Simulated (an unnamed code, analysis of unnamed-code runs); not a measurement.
# V_Cl (0) in a 36-atom cell of AlClO (Pmmn), part 2 of 2

One charge state (0) of a vacancy in AlClO (Pmmn), run in a cell of 36 host atoms with 1 Cl taken out.

unnamed code; plane-wave PAW DFT, PBEsol; relaxation and single points of a defect supercell.

So far: Starting point; Relaxation, PBEsol.

### Step 3. Levels and charges at this geometry

Level of this step: plane-wave PAW DFT, PBEsol; single point of a neutral defect supercell on the structure relaxed with PBEsol (unnamed code).

Defect states can disperse in a cell of this size, so the energy is taken again at a 2×2×2 shifted mesh, on the relaxed structure. This run also reports how far each state near the gap is spread, and the spin density at the nuclei.

The sampling is now a 2×2×2 shifted mesh.

q0_M1.point/input.yaml

```yaml
crystal:
  checkpoint: "../q0_M1.relax_smeared.run"
  host: checkpoint
basis:
  ecutwfc: 420
  xc_grid: 2
hamiltonian:
  xc: pbesol
kpoints:
  mp_grid: { grid: [2, 2, 2], shift: [0.5, 0.5, 0.5] }
magnetization:
  spin_polarized: true
  initial_magnetization: 1
  spin_locking: { lock_magnetization: hard }
scf:
  occupations: { method: fermi_dirac, width: 0.01 }
  max_iter: 80
output:
  forces: true
  eigenvalues: true
  charged_corrections:
    epsilon: [3.43, 2.94, 3.12]
    static_epsilon: [9.45, 5.08, 4.65]
    defect_position: [0.5, 0.5, 0.698362]
  eigenstates: { localisation: true }
  populations: true
  efg: {}
  band_densities: [{ bands: [v1, v1] }, { bands: [c1, c1] }]
  write_density: true
  write_potential: true
  volumetric_format: npy
  elf: true
checkpoint:
  read: "../q0_M1.relax_smeared.run"
  write: "../q0_M1.point.run"
  compress: false
  write_wavefunctions: false
  write_every: 100000
```

The run is started by

```
$ dft run input.yaml --threads 4 --pin off --max-ram 7536MiB --backend cpu --events-out ev --progress --plain --runs-dir out
```

Numbers of over 12 decimals in the logs are rounded to 6 here.

The log of the run:

```text
[...]
crystal.checkpoint: the structure is that of <dir>, a `relax` run, at its step 6: its result, under pbesol at a charge of 0 e; 35 atoms read, 0 with a starting moment; crystal.structure_sha256 for this input is
[...]
Crystal: 35 atoms, lattice volume = 567.794 Å³
Basis set: ecut = 420 eV, 11065 PW (Γ), exchange–correlation on 128×108×120 points (8 copies of the dense FFT grid, shifted against one another)
Bands: 128, of which v1, the nominal top of the filled ones, is band 93 counted from 1 (92 counted from 0)
Symmetry: 1 space group operations
[...]
k-points: 4 of 8 (time reversal used)
[...]
Starting moments: Σ|m| = 1 μB on 35 of 35 sites; this step starts from the density that it was given
[...]
iter 1 solved again at ethr=6.58e-6 eV; its pass at ethr=3.10e-3 eV (dr2=1.22e-2 eV) is discarded
[...]
SCF iter   8: F=-24745.355648 eV  HF=-24745.355648 eV  |F-HF|=1.07e-8  |Δ(HF+E_count)|=   3.88e-8  Δρ=9.14e-7 (↑9.14e-7 ↓9.06e-7)  dr2=1.88e-8  dr2_m=2.66e-10  M=1.000 μB ∫|m|=1.023 μB  ethr=5.41e-11  ⟨swp⟩=9.5  Hψ=6449  notcnv=0
SCF 1 converged in 8 iterations: F = -24745.355648 eV  dr2 = 1.88e-8
[...]
SCF converged after 8 iterations
Stability checked in part: among states of this total moment the steps that led to this state did not find it unstable. No probe was made; neither looks for a lower state of another moment (fixed_total_moment; see scf.lower_state_search)
Magnetization: 1.0000 μB (93.0000 up, 92.0000 down)
Absolute magnetization: 1.0270 μB (∫|ρ↑−ρ↓|, with the PAW one-centre terms)
[...]
Per-site moments (μB) at R_I (Å): [(0.00105267, 0.769820), (0.000138234, 0.771126), (0.000385658, 0.770345), [... 32 left out ...]
Free energy (F): -24745.355648 eV
[...]
Internal energy: -24745.355648 eV  (E = F + TS)
E sigma→0 (E₀):  -24745.355648 eV
Fermi energy:    6.733776 (↑ 7.482103, ↓ 5.002586) eV
[...]
--- Forces (eV/Å), atoms counted from 1 ---
  atom   1  Al     0.00022244     0.00007568     0.00440148
  atom   2  Al     0.00530090    -0.01776854    -0.01647502
  [... 3 atoms left out ...]
  atom   6  Cl    -0.01467121    -0.00783426    -0.02916144
  [... 3 atoms left out ...]
  atom  10  O     -0.03166233     0.02986999     0.03651752
  [... 2 atoms left out ...]
  atom  13  Al     0.19600577     0.00276946    -0.07800626
  [... 6 atoms left out ...]
  atom  20  O     -0.03604820    -0.03314169     0.02199585
  atom  21  O      0.03623611     0.03316621     0.02166272
  [... 1 atom left out ...]
  atom  23  O      0.00036185     0.00007913     0.16963041
  atom  24  Al    -0.19572949    -0.00279879    -0.07687931
  [... 3 atoms left out ...]
  atom  28  Cl     0.00886006    -0.01763094    -0.00285781
  atom  29  Cl     0.01429496     0.00769888    -0.02913426
  [... 2 atoms left out ...]
  atom  32  O      0.03158956    -0.02981224     0.03626428
  [... 3 atoms left out ...]
  max |Σ_I F_I| component: 1.95e-5 eV/Å
--- PAW observables at the nuclei: V_zz in 10²¹ V/m², potentials from the cell's mean, atoms counted from 1 ---
  [... 10 lines on atoms farther from the defect left out ...]
  atom   6  Cl V_zz =   -11.271331   η = 0.5423   by run symmetry: allowed
            electrostatic potential = -1774.098291 V   contact ρ = 24018.096872 e/Å³   contact ρ_s (e/Å³): all electrons +0.607459, valence +0.611008
  [... 6 lines on atoms farther from the defect left out ...]
  atom  10  O  V_zz =    +1.686702   η = 0.9770   by run symmetry: allowed
[...]
atom  13  Al V_zz =    -1.952118   η = 0.5950   by run symmetry: allowed
[...]
atom  20  O  V_zz =    +1.700550   η = 0.9585   by run symmetry: allowed
[...]
atom  21  O  V_zz =    +1.700354   η = 0.9579   by run symmetry: allowed
[...]
atom  23  O  V_zz =    +1.702594   η = 0.4823   by run symmetry: allowed
[...]
atom  24  Al V_zz =    -1.952229   η = 0.5929   by run symmetry: allowed
[...]
atom  28  Cl V_zz =    -9.782441   η = 0.1564   by run symmetry: allowed
[...]
atom  29  Cl V_zz =   -11.270663   η = 0.5425   by run symmetry: allowed
[...]
atom  32  O  V_zz =    +1.686512   η = 0.9766   by run symmetry: allowed
[...]
--- Band table (eV; the first three rows and the last of 8) ---
[...]
[... further k-points left out ...]
--- Löwdin populations: 35 sites ---
  site symbol       q [e]    m [muB]
     0     Al      1.8804     0.0114
     1     Al      1.8864     0.0017
  [... 3 atoms left out ...]
     5     Cl      7.1705     0.0224
  [... 3 atoms left out ...]
     9      O      6.8049     0.0145
  [... 2 atoms left out ...]
    12     Al      1.9858     0.3553
  [... 6 atoms left out ...]
    19      O      6.8052     0.0144
    20      O      6.8052     0.0144
  [... 1 atom left out ...]
    22      O      6.8034     0.0791
    23     Al      1.9860     0.3557
  [... 3 atoms left out ...]
    27     Cl      7.1762     0.0024
    28     Cl      7.1705     0.0224
  [... 2 atoms left out ...]
    31      O      6.8049     0.0145
  [... 3 atoms left out ...]
  spilling = 0.008467 (of n_electrons = 185.000000)
--- Band densities, each state counted as filled ---
  window                                       electrons  max residual (eV)  cut levels
  bands: [v1, v1]                    1.000000 + 1.000000             2.5e-4           0
  bands: [c1, c1]                    1.000000 + 1.000000             2.2e-4           0
```

Run time: 26 s. Hardware: 4 threads of Intel Xeon Platinum 8488C (Sapphire Rapids), shared host; peak memory 1.8 GiB; 1.7 min of CPU time.

The column dr2 measures how far the density is from self-consistency, as an energy; F and HF (Harris–Foulkes) agree once it is small.

Under PBEsol at a 2×2×2 shifted mesh the largest force component on this structure is 0.20 eV/Å, so it isn't at rest in these settings.

From eigenstates.tsv, first k-point; energies on the run's zero. The participation number counts the atoms that a state is spread over, of 35; bands count from 0.

```
spin  band  energy (eV)  occupation  participation  largest share on  share
down    86        2.208        1.00           10.2               Cl7   0.14
down    87        2.234        1.00           16.7              Cl19   0.11
down    88        2.251        1.00           17.6              Cl18   0.09
down    89        2.313        1.00           14.9               Cl7   0.12
down    90        2.465        1.00            6.3               Cl5   0.24
down    91        2.590        1.00            7.1              Cl19   0.16
down    92        7.416        0.00            6.2              Al24   0.27
down    93        9.281        0.00           30.3              Al13   0.06
down    94        9.584        0.00           29.1              Al13   0.05
down    95        9.767        0.00           19.0              Al24   0.11
down    96        9.894        0.00           25.4              Cl17   0.07
  up    87        2.224        1.00           16.4              Cl19   0.12
  up    88        2.245        1.00           17.6              Cl18   0.09
  up    89        2.306        1.00           14.7               Cl7   0.13
  up    90        2.455        1.00            6.3               Cl5   0.25
  up    91        2.587        1.00            7.0              Cl19   0.16
  up    92        6.005        1.00            5.1              Al24   0.30
  up    93        8.921        0.00            8.5              Al13   0.22
  up    94        9.311        0.00           29.1              Al24   0.07
  up    95        9.623        0.00           27.4              Al16   0.07
  up    96        9.856        0.00           25.9               Al1   0.08
  up    97        9.968        0.00           25.9               Al1   0.08
```

Under PBEsol at the first k-point of a 2×2×2 shifted mesh, the highest filled state is spin up, spread over 5 of 35 atoms, and the lowest empty one, 1.41 eV above it, is spin down, spread over 6 of 35 atoms.

Valence electrons by atom (Löwdin), nearest atoms first, with the excess over far atoms of the same element, which can also hold differences between inequivalent host sites (the log counts sites from 0):

```
atom  distance from the centre (Å)  electrons  excess
Al24                          2.27      1.986   0.099
Al13                          2.29      1.986   0.099
 O23                          2.94      6.803  -0.002
Cl29                          3.05      7.170  -0.004
 Cl6                          3.08      7.170  -0.004
 O32                          3.19      6.805  -0.001
 O21                          3.20      6.805   0.000
 O20                          3.20      6.805   0.000
```

The largest moments in the atoms' spheres: O23 0.07, Al24 0.04, Al13 0.04, Cl29 0.02, Cl6 0.02, O32 0.01 μB.

Contact couplings A = (2/3) μ0 ge μB gN μN ρs / (2S h), for each element's most abundant magnetic isotope:

```
atom  isotope  distance from the centre (Å)  contact spin density (e/Å³)  A (MHz)
Al24     27Al                          2.27                         2.31    398.2
Al13     27Al                          2.29                         2.30    397.4
 O23      17O                          2.94                        0.798    -71.7
Cl29     35Cl                          3.05                        0.608     39.5
 Cl6     35Cl                          3.08                        0.607     39.5
 O32      17O                          3.19                        0.257    -23.0
 O10      17O                          3.21                        0.256    -23.0
 O21      17O                          3.20                        0.254    -22.8
 O20      17O                          3.20                        0.254    -22.8
 Al1     27Al                          4.98                       0.0765     13.2
```

Spin density in the ac plane at fractional y = 0.500, through the centre, with atoms of Al and Cl and O within 0.45 Å of it.

Ten even steps from '0' (0.00 e/Å³) to '9' (0.22 e/Å³), each cell a mean:
```
00000000000000000000000000
00000000000111110000000000
00000000002433431000000000
00000000024555553100000000
00000000124444443200000000
00000000012222222100000000
00000000001111110000000000
00000000000000000000000000
00000000000000000000000000
00000000000000000000000000
00000000000000000000000000
00000000000000000000000000
00000000000000000000000000
00000000000000000000000000
00000000000000000000000000
00000000000000000000000000
00000000000000000000000000
00000000000000000000000000
00000000000001000000000000
00000000000013000000000000
00000000000025000000000000
00000000000069200000000000
```
Columns run along a (9.4 Å), rows up along c (8.3 Å). Atoms in or near the plane, at fractional coordinates: Al at (0.00, 0.90), Cl at (0.17, 0.70), O at (0.17, 0.04), Al at (0.34, 0.90), O at (0.50, 0.05), Al at (0.66, 0.90), Cl at (0.82, 0.70), O at (0.83, 0.04).

Electrostatic potential energy in the ac plane at fractional y = 0.500, through the centre, with atoms of Al and Cl and O within 0.45 Å of it. With pseudopotentials it is smooth inside the atoms' cores, unlike the true potential.

Ten even steps from '_' (-42 eV) to '@' (11 eV), each cell a mean:
```
++++####++**##++++++++########**++++++**##****##**++
##****%%%%%%**++####++**%%%%##++**##**++%%%%%%##++##
##++**%%%%%%**++####++**%%@@##++**##**++%%%%%%##++**
++++##%%%%%%##**++++**##@@@@%%**++++++**%%%%%%##**++
**####**====########%%@@@@@@@@%%########++====######
%%%%**..____--%%%%@@@@@@@@@@@@@@@@%%%%**..____==%%%%
@@%%++______::%%@@@@@@@@@@@@@@@@@@@@%%++______::%%@@
@@@@##::____==%%@@@@@@@@@@@@@@@@@@@@@@##::__..==%%@@
@@@@%%##++++%%@@@@@@@@@@@@@@@@@@@@@@@@%%**++**%%@@@@
@@@@@@@@@@@@@@@@@@@@@@@@@@@@@@@@@@@@@@@@@@@@@@@@@@@@
@@@@@@@@@@@@@@@@@@@@@@@@@@@@@@@@@@@@@@@@@@@@@@@@@@@@
@@@@@@@@@@@@@@@@@@@@@@@@@@@@@@@@@@@@@@@@@@@@@@@@@@@@
@@@@@@@@@@@@@@@@@@@@@@@@@@@@@@@@@@@@@@@@@@@@@@@@@@@@
@@@@@@@@@@@@@@@@@@@@@@@@@@@@@@@@@@@@@@@@@@@@@@@@@@@@
@@@@@@@@@@@@@@@@@@@@@@@@@@@@@@@@@@@@@@@@@@@@@@@@@@@@
@@@@@@@@@@@@@@@@@@@@@@@@@@@@@@@@@@@@@@@@@@@@@@@@@@@@
@@@@@@@@@@@@@@@@@@@@@@@@@@@@@@@@@@@@@@@@@@@@@@@@@@@@
@@@@@@@@@@@@@@@@@@@@@@@@@@@@@@@@@@@@@@@@@@@@@@@@@@@@
@@@@@@@@%%@@@@@@@@@@@@@@%%##@@@@@@@@@@@@@@%%%%@@@@@@
@@@@%%++::==%%@@@@@@@@##::..++%%@@@@@@@@**----##@@@@
%%%%##..____**%%%%%%%%++____::##%%%%%%%%::____==%%%%
**####::__..**##****##**....==####**##%%--__..++%%##
```
Columns run along a (9.4 Å; values clipped at the 3rd and 97th percentile), rows up along c (8.3 Å). Atoms in or near the plane, at fractional coordinates: Al at (0.00, 0.90), Cl at (0.17, 0.70), O at (0.17, 0.04), Al at (0.34, 0.90), O at (0.50, 0.05), Al at (0.66, 0.90), Cl at (0.82, 0.70), O at (0.83, 0.04).

ELF in the ac plane at fractional y = 0.500, through the centre, with atoms of Al and Cl and O within 0.45 Å of it. It is the smooth field of the valence electrons, not physical close to the nuclei.

Ten even steps from '_' (0.00) to '@' (0.98), each cell a mean:
```
__--##%%%%%%##==____==########**..__..**%%%%%%##++..
____--====----________========::______::----==--..__
____::::::::::..____::********==______::::::::::..__
__==********##**::::##@@@@@@@@%%==..==##********++..
::**%%%%%%%%%%%%**++%%@@@@@@@@@@##++##%%%%%%%%%%%%==
::**%%%%++**%%%%++==##@@@@@@@@%%++==##%%##++**%%%%--
..++%%##--++%%##==::==##@@@@@@**::--**%%##--++%%##--
__==%%%%####%%##==....==##%%**::..::**%%%%##%%%%##::
__--##%%@@@@%%**::____..----::____..==##%%@@%%%%++..
__..++##%%%%**--..__________________::++##%%##**--__
____..--====::________________________..--==--::____
____________________________________________________
____________________________________________________
____________________________________________________
____________________________________________________
____________________________________________________
____________________________________________________
______::--::__________..----::__________..::::..____
____--**##**==..____..++####**--______::++##**==..__
__::**%%##%%##--__..==######%%**::__..++########==__
__==####==**%%++....**%%++--####--__::####==++%%**..
..==%%##++##%%++....**%%##**%%##--__--##%%****%%##::
```
Columns run along a (9.4 Å), rows up along c (8.3 Å). Atoms in or near the plane, at fractional coordinates: Al at (0.00, 0.90), Cl at (0.17, 0.70), O at (0.17, 0.04), Al at (0.34, 0.90), O at (0.50, 0.05), Al at (0.66, 0.90), Cl at (0.82, 0.70), O at (0.83, 0.04).

From the caveats of place-levels on the PBEsol run of this state at a 2×2×2 shifted mesh, each cut to its opening words:

- charge 0 (1 μB): its displacements don't fall off away from the defect: farther atoms stand 0.011 Å off the host's places

### Step 4. Results

```
charge                                                                 : 0
total moment                                                           : 1.00 μB, locked in the input
energy gained in the first finished relaxation of this state as set up : 1.41 eV, from the randomly displaced start
largest displacement from the ideal sites                              : 0.08 Å
atoms nearest to the centre                                            : Al 2.27, Al 2.29, O 2.94, Cl 3.05, Cl 3.08, O 3.19, O 3.20, O 3.20, O 3.21 Å
highest filled state at the first k-point                              : spin up, spread over 5 of 35 atoms
lowest empty state at the first k-point                                : 1.41 eV above it, spin down, spread over 6 of 35 atoms
```

What this shows: At charge 0 the cell relaxes by 1.41 eV from its start (a figure that depends in part on that start) in its first finished relaxation; after the last one (PBEsol) atoms stand up to 0.08 Å from the ideal sites; at the first k-point the highest filled state is spread over 5 of 35 atoms and the lowest empty one lies 1.41 eV above it. place-levels (PBEsol) holds charge 0 at 1 μB, and puts (+1/0) at 3.57 eV above the valence top, with a gap of 5.65 eV. The energy fell by 1.412 eV from the randomly displaced start; against the sites as typed, Cl6 ends farthest off, by 0.08 Å, once the mean shift is taken out. Limits: the images are only 7.9 Å apart; PBEsol makes the gap too small and tends to spread out bound carriers; force components of up to 0.20 eV/Å remain in a run at the final settings.

[Logs are printed without paths, hosts, clocks, repeated set-up lines and the standing remarks that a program may print on its own settings, such as how far it seeks lower states.]

[Hosts, paths, dates, database ids (printed as entryN), source tags and the programs' standing remarks are cut or masked in the printed files.]

[A defect's name tells the site on which it was built; relaxed atoms can leave that site.]

[For some hosts the program warned that the k-mesh of the response run may be too coarse for force constants and the static dielectric constant; such warnings are not shown here.]
